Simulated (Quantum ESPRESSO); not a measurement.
**AgI: band edges against volume**

How do the gap and the masses of AgI follow its volume? The cell was relaxed beforehand at this level; its volume lies 6.7 % under that of the starting entry.

Calculated with Quantum ESPRESSO 7.5; DFT LDA, scalar-relativistic, plane waves, GBRV ultrasoft pseudopotentials.

Report form: the programs' logs are mostly left out.

The database entry behind the starting cell differs from later determinations by our own check (about 0.3 % short), so it need not match the best structure at ambient conditions.

## Step 1: The structure

The structure is cubic, space group F-43m (No. 216). Conventional cell: a = 6.324 Å, b = 6.324 Å, c = 6.324 Å, α = 90.00°, β = 90.00°, γ = 90.00°. Ag has 4 I at 2.74 Å nearest. I has 4 Ag at 2.74 Å nearest. Farther neighbours and most contacts between anions are not listed.

Coordinates:

```cif
data_structure
_symmetry_space_group_name_H-M 'P 1'
_symmetry_Int_Tables_number 1
_cell_length_a 4.4720
_cell_length_b 4.4720
_cell_length_c 4.4720
_cell_angle_alpha 60.000
_cell_angle_beta 60.000
_cell_angle_gamma 60.000
_cell_volume 63.24
loop_
_atom_site_label
_atom_site_type_symbol
_atom_site_fract_x
_atom_site_fract_y
_atom_site_fract_z
_atom_site_occupancy
Ag1 Ag 0.00000 0.00000 0.00000 1
I2 I 0.75000 0.75000 0.75000 1
```

## Step 2: Ground state

The ground state of the cell from which the strained cells are made.

File scf.in:

```
&control
   calculation = 'scf'
   prefix = 'x'
   outdir = './tmp'
   pseudo_dir = './pseudo'
   tprnfor = .true.
   tstress = .true.
/
&system
   ibrav = 0
   nat = 2
   ntyp = 2
   ecutwfc = 40.0
   ecutrho = 240.0
   occupations = 'fixed'
   nbnd = 15
/
&electrons
   conv_thr = 1.0d-12
   mixing_beta = 0.7
   electron_maxstep = 100
/
ATOMIC_SPECIES
 Ag    107.8682  Ag.upf
 I     126.9045  I.upf
CELL_PARAMETERS angstrom
     0.000000000    3.162154545    3.162154545
     3.162154545    0.000000000    3.162154545
     3.162154545    3.162154545    0.000000000
ATOMIC_POSITIONS crystal
 Ag     0.000000000   0.000000000   0.000000000
 I      0.750000000   0.750000000   0.750000000
K_POINTS automatic
 6 6 6 0 0 0
```

Command:

```
$ OMP_NUM_THREADS=1 mpirun -n 4 pw.x -nk 4 -in scf.in > scf.out
```

It took 3.8 s on 4 MPI ranks of Arm Neoverse V2, shared host; peak memory 0.08 GiB.

Numbers from this step:

* free energy: -4903.8012 eV
* energy per atom: -2451.9006 eV
* volume per atom: 31.62 Å³
* pressure: 0.002 GPa
* gap on the ground-state mesh: 1.051 eV

At this level the gap is 1.05 eV on the k-mesh of the self-consistent run, which can miss the band edges.

## Step 3: Cell, V/V0 = 1

The unstrained member of the series.

Changes to scf.in since step 2:

```diff
@@ -14,7 +14,8 @@
    ecutrho = 240.0
-   occupations = 'fixed'
-   nbnd = 15
+   occupations = 'smearing'
+   smearing = 'gaussian'
+   degauss = 0.001
 /
 &electrons
-   conv_thr = 1.0d-12
+   conv_thr = 1.0d-10
    mixing_beta = 0.7
```

The job ended after 3.8 s (4 MPI ranks; peak memory 0.08 GiB).

The pressure is 0.00 GPa.

The run ends at a pressure of 0.00 GPa.

## Step 4: Band edges, V/V0 = 1

Central differences along 13 directions give the curvature at each extremum. Two step lengths are used, which the caption names.

File bands.in:

```
&control
  verbosity = 'high'
   calculation = 'bands'
   prefix = 'x'
   outdir = './tmp'
   pseudo_dir = './pseudo'
/
&system
  nbnd = 21
   ibrav = 0
   nat = 2
   ntyp = 2
   ecutwfc = 40.0
   ecutrho = 240.0
   occupations = 'smearing'
   smearing = 'gaussian'
   degauss = 0.001
/
&electrons
  diago_full_acc = .true.
  diago_thr_init = 1.0d-9
   conv_thr = 1.0d-10
   mixing_beta = 0.7
   electron_maxstep = 100
/
ATOMIC_SPECIES
 Ag    107.8682  Ag.upf
 I     126.9045  I.upf
CELL_PARAMETERS angstrom
     0.000000000    3.162154545    3.162154545
     3.162154545    0.000000000    3.162154545
     3.162154545    3.162154545    0.000000000
ATOMIC_POSITIONS crystal
 Ag     0.000000000   0.000000000   0.000000000
 I      0.750000000   0.750000000   0.750000000
K_POINTS crystal
 106
   0.000000000  0.000000000  0.000000000 1
   0.000000000  0.004026180  0.004026180 1
   0.004026180  0.000000000  0.004026180 1
   0.004026180  0.004026180  0.000000000 1
   0.002846939  0.002846939  0.005693879 1
  -0.002846939  0.002846939  0.000000000 1
   0.002846939  0.005693879  0.002846939 1
  -0.002846939  0.000000000  0.002846939 1
      [... 98 more points cut here ...]
```

Command:

```
$ OMP_NUM_THREADS=1 mpirun -n 4 pw.x -nk 4 -in bands.in > bands.out
```

Elapsed: 9.3 s, on 4 MPI ranks; peak memory 0.08 GiB.

Principal masses from central differences at 0.008 and 0.03 1/Å; none where several bands meet, where no mass tensor could be fitted or where the gap at the point is too small for a parabola; 0.04 and 0.08 1/Å away from Γ, extrapolated to zero step, since the plane-wave count jumps with k. Band extrema:

| band | point | k1 | k2 | k3 | valleys in the zone | degeneracy | E - E_VBM (eV) | direct gap there (eV) | m1 (m_e) | m2 (m_e) | m3 (m_e) | DOS mass of one valley (m_e) | conductivity mass (m_e) | non-parabolicity (1/eV) |
| --- | --- | --- | --- | --- | --- | --- | --- | --- | --- | --- | --- | --- | --- | --- |
| conduction | Γ | 0 | 0 | 0 | 1 | 1 | 1.051 | 1.051 | 0.131 | 0.131 | 0.131 | 0.131 | 0.131 | - |
| valence | Γ | 0 | 0 | 0 | 1 | 3 | 0 | 1.051 | - | - | - | - | - | - |

The gap is 1.051 eV. Spin–orbit coupling, left out, would remix the top valence bands.

## Step 5: Cell, V/V0 = 0.98

The volume is imposed; shape and ions relax where symmetry leaves them free.

The cell differs from the one that the last finished run ended in (a 4.472 → 4.442 Å, b 4.472 → 4.442 Å, c 4.472 → 4.442 Å).

Changes to scf.in since step 3:

```diff
@@ -27,5 +27,5 @@
 CELL_PARAMETERS angstrom
-     0.000000000    3.162154545    3.162154545
-     3.162154545    0.000000000    3.162154545
-     3.162154545    3.162154545    0.000000000
+     0.000000000    3.140931392    3.140931392
+     3.140931392    0.000000000    3.140931392
+     3.140931392    3.140931392    0.000000000
 ATOMIC_POSITIONS crystal
```

Command:

```
$ OMP_NUM_THREADS=1 mpirun -n 4 pw.x -nk 4 -in scf.in > scf.out
```

It took 3.8 s on 4 MPI ranks; peak memory 0.18 GiB.

The pressure is 0.93 GPa.

The run ends at a pressure of 0.93 GPa.

## Step 6: Band edges, V/V0 = 0.98

File bands.in:

```
&control
  verbosity = 'high'
   calculation = 'bands'
   prefix = 'x'
   outdir = './tmp'
   pseudo_dir = './pseudo'
/
&system
  nbnd = 21
   ibrav = 0
   nat = 2
   ntyp = 2
   ecutwfc = 40.0
   ecutrho = 240.0
   occupations = 'smearing'
   smearing = 'gaussian'
   degauss = 0.001
/
&electrons
  diago_full_acc = .true.
  diago_thr_init = 1.0d-9
   conv_thr = 1.0d-10
   mixing_beta = 0.7
   electron_maxstep = 100
/
ATOMIC_SPECIES
 Ag    107.8682  Ag.upf
 I     126.9045  I.upf
CELL_PARAMETERS angstrom
     0.000000000    3.140931392    3.140931392
     3.140931392    0.000000000    3.140931392
     3.140931392    3.140931392    0.000000000
ATOMIC_POSITIONS crystal
 Ag     0.000000000   0.000000000   0.000000000
 I      0.750000000   0.750000000   0.750000000
K_POINTS crystal
 106
   0.000000000  0.000000000  0.000000000 1
   0.000000000  0.003999158  0.003999158 1
   0.003999158  0.000000000  0.003999158 1
   0.003999158  0.003999158  0.000000000 1
   0.002827832  0.002827832  0.005655664 1
  -0.002827832  0.002827832  0.000000000 1
   0.002827832  0.005655664  0.002827832 1
  -0.002827832  0.000000000  0.002827832 1
      [... 98 more points cut here ...]
```

Command:

```
$ OMP_NUM_THREADS=1 mpirun -n 4 pw.x -nk 4 -in bands.in > bands.out
```

Wall time 10 s (4 MPI ranks); peak memory 0.18 GiB; 41 s of CPU time.

Principal masses from central differences at 0.008 and 0.03 1/Å; none where several bands meet, where no mass tensor could be fitted or where the gap at the point is too small for a parabola; 0.04 and 0.08 1/Å away from Γ, extrapolated to zero step, since the plane-wave count jumps with k. Band extrema:

| band | point | k1 | k2 | k3 | valleys in the zone | degeneracy | E - E_VBM (eV) | direct gap there (eV) | m1 (m_e) | m2 (m_e) | m3 (m_e) | DOS mass of one valley (m_e) | conductivity mass (m_e) | non-parabolicity (1/eV) |
| --- | --- | --- | --- | --- | --- | --- | --- | --- | --- | --- | --- | --- | --- | --- |
| conduction | Γ | 0 | 0 | 0 | 1 | 1 | 1.054 | 1.054 | 0.13 | 0.13 | 0.13 | 0.13 | 0.13 | - |
| valence | Γ | 0 | 0 | 0 | 1 | 3 | 0 | 1.054 | - | - | - | - | - | - |

The gap is 1.054 eV, +3 meV against the first member of the series.

## Step 7: Cell, V/V0 = 1.02

The cell differs from the one that the last finished run ended in (a 4.442 → 4.502 Å, b 4.442 → 4.502 Å, c 4.442 → 4.502 Å).

Changes to scf.in since step 5:

```diff
@@ -27,5 +27,5 @@
 CELL_PARAMETERS angstrom
-     0.000000000    3.140931392    3.140931392
-     3.140931392    0.000000000    3.140931392
-     3.140931392    3.140931392    0.000000000
+     0.000000000    3.183096576    3.183096576
+     3.183096576    0.000000000    3.183096576
+     3.183096576    3.183096576    0.000000000
 ATOMIC_POSITIONS crystal
```

Command:

```
$ OMP_NUM_THREADS=1 mpirun -n 4 pw.x -nk 4 -in scf.in > scf.out
```

Wall time 3.8 s (4 MPI ranks); peak memory 0.18 GiB.

The pressure is -0.82 GPa.

The run ends at a pressure of -0.82 GPa.

## Step 8: Band edges, V/V0 = 1.02

File bands.in:

```
&control
  verbosity = 'high'
   calculation = 'bands'
   prefix = 'x'
   outdir = './tmp'
   pseudo_dir = './pseudo'
/
&system
  nbnd = 21
   ibrav = 0
   nat = 2
   ntyp = 2
   ecutwfc = 40.0
   ecutrho = 240.0
   occupations = 'smearing'
   smearing = 'gaussian'
   degauss = 0.001
/
&electrons
  diago_full_acc = .true.
  diago_thr_init = 1.0d-9
   conv_thr = 1.0d-10
   mixing_beta = 0.7
   electron_maxstep = 100
/
ATOMIC_SPECIES
 Ag    107.8682  Ag.upf
 I     126.9045  I.upf
CELL_PARAMETERS angstrom
     0.000000000    3.183096576    3.183096576
     3.183096576    0.000000000    3.183096576
     3.183096576    3.183096576    0.000000000
ATOMIC_POSITIONS crystal
 Ag     0.000000000   0.000000000   0.000000000
 I      0.750000000   0.750000000   0.750000000
K_POINTS crystal
 106
   0.000000000  0.000000000  0.000000000 1
   0.000000000  0.004052844  0.004052844 1
   0.004052844  0.000000000  0.004052844 1
   0.004052844  0.004052844  0.000000000 1
   0.002865794  0.002865794  0.005731588 1
  -0.002865794  0.002865794  0.000000000 1
   0.002865794  0.005731588  0.002865794 1
  -0.002865794  0.000000000  0.002865794 1
      [... 98 more points cut here ...]
```

Command:

```
$ OMP_NUM_THREADS=1 mpirun -n 4 pw.x -nk 4 -in bands.in > bands.out
```

Wall time 9.2 s (4 MPI ranks); peak memory 0.18 GiB.

Principal masses from central differences at 0.008 and 0.03 1/Å; none where several bands meet, where no mass tensor could be fitted or where the gap at the point is too small for a parabola; 0.04 and 0.08 1/Å away from Γ, extrapolated to zero step, since the plane-wave count jumps with k. Band extrema:

| band | point | k1 | k2 | k3 | valleys in the zone | degeneracy | E - E_VBM (eV) | direct gap there (eV) | m1 (m_e) | m2 (m_e) | m3 (m_e) | DOS mass of one valley (m_e) | conductivity mass (m_e) | non-parabolicity (1/eV) |
| --- | --- | --- | --- | --- | --- | --- | --- | --- | --- | --- | --- | --- | --- | --- |
| conduction | Γ | 0 | 0 | 0 | 1 | 1 | 1.049 | 1.049 | 0.133 | 0.133 | 0.133 | 0.133 | 0.133 | - |
| valence | Γ | 0 | 0 | 0 | 1 | 3 | 0 | 1.049 | - | - | - | - | - | - |

The gap is 1.049 eV, -2 meV against the first member of the series.

## Step 9: Cell, V/V0 = 0.96

The cell differs from the one that the last finished run ended in (a 4.502 → 4.412 Å, b 4.502 → 4.412 Å, c 4.502 → 4.412 Å).

Changes to scf.in since step 7:

```diff
@@ -27,5 +27,5 @@
 CELL_PARAMETERS angstrom
-     0.000000000    3.183096576    3.183096576
-     3.183096576    0.000000000    3.183096576
-     3.183096576    3.183096576    0.000000000
+     0.000000000    3.119417488    3.119417488
+     3.119417488    0.000000000    3.119417488
+     3.119417488    3.119417488    0.000000000
 ATOMIC_POSITIONS crystal
```

Command:

```
$ OMP_NUM_THREADS=1 mpirun -n 4 pw.x -nk 4 -in scf.in > scf.out
```

Run time: 3.5 s. Hardware: 4 MPI ranks; peak memory 0.18 GiB; 14 s of CPU time.

The pressure is 1.99 GPa.

The run ends at a pressure of 1.99 GPa.

## Step 10: Band edges, V/V0 = 0.96

File bands.in:

```
&control
  verbosity = 'high'
   calculation = 'bands'
   prefix = 'x'
   outdir = './tmp'
   pseudo_dir = './pseudo'
/
&system
  nbnd = 21
   ibrav = 0
   nat = 2
   ntyp = 2
   ecutwfc = 40.0
   ecutrho = 240.0
   occupations = 'smearing'
   smearing = 'gaussian'
   degauss = 0.001
/
&electrons
  diago_full_acc = .true.
  diago_thr_init = 1.0d-9
   conv_thr = 1.0d-10
   mixing_beta = 0.7
   electron_maxstep = 100
/
ATOMIC_SPECIES
 Ag    107.8682  Ag.upf
 I     126.9045  I.upf
CELL_PARAMETERS angstrom
     0.000000000    3.119417488    3.119417488
     3.119417488    0.000000000    3.119417488
     3.119417488    3.119417488    0.000000000
ATOMIC_POSITIONS crystal
 Ag     0.000000000   0.000000000   0.000000000
 I      0.750000000   0.750000000   0.750000000
K_POINTS crystal
 106
   0.000000000  0.000000000  0.000000000 1
   0.000000000  0.003971766  0.003971766 1
   0.003971766  0.000000000  0.003971766 1
   0.003971766  0.003971766  0.000000000 1
   0.002808462  0.002808462  0.005616925 1
  -0.002808462  0.002808462  0.000000000 1
   0.002808462  0.005616925  0.002808462 1
  -0.002808462  0.000000000  0.002808462 1
      [... 98 more points cut here ...]
```

Command:

```
$ OMP_NUM_THREADS=1 mpirun -n 4 pw.x -nk 4 -in bands.in > bands.out
```

Elapsed: 11 s, on 4 MPI ranks; peak memory 0.18 GiB.

Principal masses from central differences at 0.008 and 0.03 1/Å; none where several bands meet, where no mass tensor could be fitted or where the gap at the point is too small for a parabola; 0.04 and 0.08 1/Å away from Γ, extrapolated to zero step, since the plane-wave count jumps with k. Band extrema:

| band | point | k1 | k2 | k3 | valleys in the zone | degeneracy | E - E_VBM (eV) | direct gap there (eV) | m1 (m_e) | m2 (m_e) | m3 (m_e) | DOS mass of one valley (m_e) | conductivity mass (m_e) | non-parabolicity (1/eV) |
| --- | --- | --- | --- | --- | --- | --- | --- | --- | --- | --- | --- | --- | --- | --- |
| conduction | Γ | 0 | 0 | 0 | 1 | 1 | 1.057 | 1.057 | 0.128 | 0.128 | 0.128 | 0.128 | 0.128 | - |
| valence | Γ | 0 | 0 | 0 | 1 | 3 | 0 | 1.057 | - | - | - | - | - | - |

The gap is 1.057 eV, +6 meV against the first member of the series.

## Step 11: Cell, V/V0 = 1.04

The cell differs from the one that the last finished run ended in (a 4.412 → 4.531 Å, b 4.412 → 4.531 Å, c 4.412 → 4.531 Å).

Changes to scf.in since step 9:

```diff
@@ -27,5 +27,5 @@
 CELL_PARAMETERS angstrom
-     0.000000000    3.119417488    3.119417488
-     3.119417488    0.000000000    3.119417488
-     3.119417488    3.119417488    0.000000000
+     0.000000000    3.203766614    3.203766614
+     3.203766614    0.000000000    3.203766614
+     3.203766614    3.203766614    0.000000000
 ATOMIC_POSITIONS crystal
```

Command:

```
$ OMP_NUM_THREADS=1 mpirun -n 4 pw.x -nk 4 -in scf.in > scf.out
```

Wall time 3.8 s (4 MPI ranks); peak memory 0.18 GiB; 15 s of CPU time.

The pressure is -1.55 GPa.

The run ends at a pressure of -1.55 GPa.

## Step 12: Band edges, V/V0 = 1.04

File bands.in:

```
&control
  verbosity = 'high'
   calculation = 'bands'
   prefix = 'x'
   outdir = './tmp'
   pseudo_dir = './pseudo'
/
&system
  nbnd = 21
   ibrav = 0
   nat = 2
   ntyp = 2
   ecutwfc = 40.0
   ecutrho = 240.0
   occupations = 'smearing'
   smearing = 'gaussian'
   degauss = 0.001
/
&electrons
  diago_full_acc = .true.
  diago_thr_init = 1.0d-9
   conv_thr = 1.0d-10
   mixing_beta = 0.7
   electron_maxstep = 100
/
ATOMIC_SPECIES
 Ag    107.8682  Ag.upf
 I     126.9045  I.upf
CELL_PARAMETERS angstrom
     0.000000000    3.203766614    3.203766614
     3.203766614    0.000000000    3.203766614
     3.203766614    3.203766614    0.000000000
ATOMIC_POSITIONS crystal
 Ag     0.000000000   0.000000000   0.000000000
 I      0.750000000   0.750000000   0.750000000
K_POINTS crystal
 106
   0.000000000  0.000000000  0.000000000 1
   0.000000000  0.004079162  0.004079162 1
   0.004079162  0.000000000  0.004079162 1
   0.004079162  0.004079162  0.000000000 1
   0.002884403  0.002884403  0.005768807 1
  -0.002884403  0.002884403  0.000000000 1
   0.002884403  0.005768807  0.002884403 1
  -0.002884403  0.000000000  0.002884403 1
      [... 98 more points cut here ...]
```

Command:

```
$ OMP_NUM_THREADS=1 mpirun -n 4 pw.x -nk 4 -in bands.in > bands.out
```

It took 9.3 s on 4 MPI ranks; peak memory 0.18 GiB; 37 s of CPU time.

Principal masses from central differences at 0.008 and 0.03 1/Å; none where several bands meet, where no mass tensor could be fitted or where the gap at the point is too small for a parabola; 0.04 and 0.08 1/Å away from Γ, extrapolated to zero step, since the plane-wave count jumps with k. Band extrema:

| band | point | k1 | k2 | k3 | valleys in the zone | degeneracy | E - E_VBM (eV) | direct gap there (eV) | m1 (m_e) | m2 (m_e) | m3 (m_e) | DOS mass of one valley (m_e) | conductivity mass (m_e) | non-parabolicity (1/eV) |
| --- | --- | --- | --- | --- | --- | --- | --- | --- | --- | --- | --- | --- | --- | --- |
| conduction | Γ | 0 | 0 | 0 | 1 | 1 | 1.048 | 1.048 | 0.135 | 0.135 | 0.135 | 0.135 | 0.135 | - |
| valence | Γ | 0 | 0 | 0 | 1 | 3 | 0 | 1.048 | - | - | - | - | - | - |

The gap is 1.048 eV, -3 meV against the first member of the series.

## Step 13: Cell, V/V0 = 0.94

The cell differs from the one that the last finished run ended in (a 4.531 → 4.381 Å, b 4.531 → 4.381 Å, c 4.531 → 4.381 Å).

Changes to scf.in since step 11:

```diff
@@ -27,5 +27,5 @@
 CELL_PARAMETERS angstrom
-     0.000000000    3.203766614    3.203766614
-     3.203766614    0.000000000    3.203766614
-     3.203766614    3.203766614    0.000000000
+     0.000000000    3.097602666    3.097602666
+     3.097602666    0.000000000    3.097602666
+     3.097602666    3.097602666    0.000000000
 ATOMIC_POSITIONS crystal
```

Command:

```
$ OMP_NUM_THREADS=1 mpirun -n 4 pw.x -nk 4 -in scf.in > scf.out
```

The job ended after 3.4 s (4 MPI ranks; peak memory 0.18 GiB; 13 s of CPU time).

The pressure is 3.19 GPa.

The run ends at a pressure of 3.19 GPa.

## Step 14: Band edges, V/V0 = 0.94

File bands.in:

```
&control
  verbosity = 'high'
   calculation = 'bands'
   prefix = 'x'
   outdir = './tmp'
   pseudo_dir = './pseudo'
/
&system
  nbnd = 21
   ibrav = 0
   nat = 2
   ntyp = 2
   ecutwfc = 40.0
   ecutrho = 240.0
   occupations = 'smearing'
   smearing = 'gaussian'
   degauss = 0.001
/
&electrons
  diago_full_acc = .true.
  diago_thr_init = 1.0d-9
   conv_thr = 1.0d-10
   mixing_beta = 0.7
   electron_maxstep = 100
/
ATOMIC_SPECIES
 Ag    107.8682  Ag.upf
 I     126.9045  I.upf
CELL_PARAMETERS angstrom
     0.000000000    3.097602666    3.097602666
     3.097602666    0.000000000    3.097602666
     3.097602666    3.097602666    0.000000000
ATOMIC_POSITIONS crystal
 Ag     0.000000000   0.000000000   0.000000000
 I      0.750000000   0.750000000   0.750000000
K_POINTS crystal
 106
   0.000000000  0.000000000  0.000000000 1
   0.000000000  0.003943990  0.003943990 1
   0.003943990  0.000000000  0.003943990 1
   0.003943990  0.003943990  0.000000000 1
   0.002788822  0.002788822  0.005577644 1
  -0.002788822  0.002788822  0.000000000 1
   0.002788822  0.005577644  0.002788822 1
  -0.002788822  0.000000000  0.002788822 1
      [... 98 more points cut here ...]
```

Command:

```
$ OMP_NUM_THREADS=1 mpirun -n 4 pw.x -nk 4 -in bands.in > bands.out
```

It took 11 s on 4 MPI ranks; peak memory 0.18 GiB; 43 s of CPU time.

Principal masses from central differences at 0.008 and 0.03 1/Å; none where several bands meet, where no mass tensor could be fitted or where the gap at the point is too small for a parabola; 0.04 and 0.08 1/Å away from Γ, extrapolated to zero step, since the plane-wave count jumps with k. Band extrema:

| band | point | k1 | k2 | k3 | valleys in the zone | degeneracy | E - E_VBM (eV) | direct gap there (eV) | m1 (m_e) | m2 (m_e) | m3 (m_e) | DOS mass of one valley (m_e) | conductivity mass (m_e) | non-parabolicity (1/eV) |
| --- | --- | --- | --- | --- | --- | --- | --- | --- | --- | --- | --- | --- | --- | --- |
| conduction | Γ | 0 | 0 | 0 | 1 | 1 | 1.061 | 1.061 | 0.127 | 0.127 | 0.127 | 0.127 | 0.127 | - |
| valence | Γ | 0 | 0 | 0 | 1 | 3 | 0 | 1.061 | - | - | - | - | - | - |

The gap is 1.061 eV, +10 meV against the first member of the series.

## Step 15: Cell, V/V0 = 1.06

The cell differs from the one that the last finished run ended in (a 4.381 → 4.560 Å, b 4.381 → 4.560 Å, c 4.381 → 4.560 Å).

Changes to scf.in since step 13:

```diff
@@ -27,5 +27,5 @@
 CELL_PARAMETERS angstrom
-     0.000000000    3.097602666    3.097602666
-     3.097602666    0.000000000    3.097602666
-     3.097602666    3.097602666    0.000000000
+     0.000000000    3.224173321    3.224173321
+     3.224173321    0.000000000    3.224173321
+     3.224173321    3.224173321    0.000000000
 ATOMIC_POSITIONS crystal
```

Command:

```
$ OMP_NUM_THREADS=1 mpirun -n 4 pw.x -nk 4 -in scf.in > scf.out
```

The job ended after 3.8 s (4 MPI ranks; peak memory 0.18 GiB; 15 s of CPU time).

The pressure is -2.19 GPa.

The run ends at a pressure of -2.19 GPa.

(Continued in part 2 of 2.)

[Launcher and loader lines and one remark on files are left out of these logs.]

[Logs are printed without paths, hosts, clocks, repeated set-up lines and the standing remarks that a program may print on its own settings, such as how far it seeks lower states.]

[Hosts, paths, dates, database ids (printed as entryN), source tags and the programs' standing remarks are cut or masked in the printed files.]
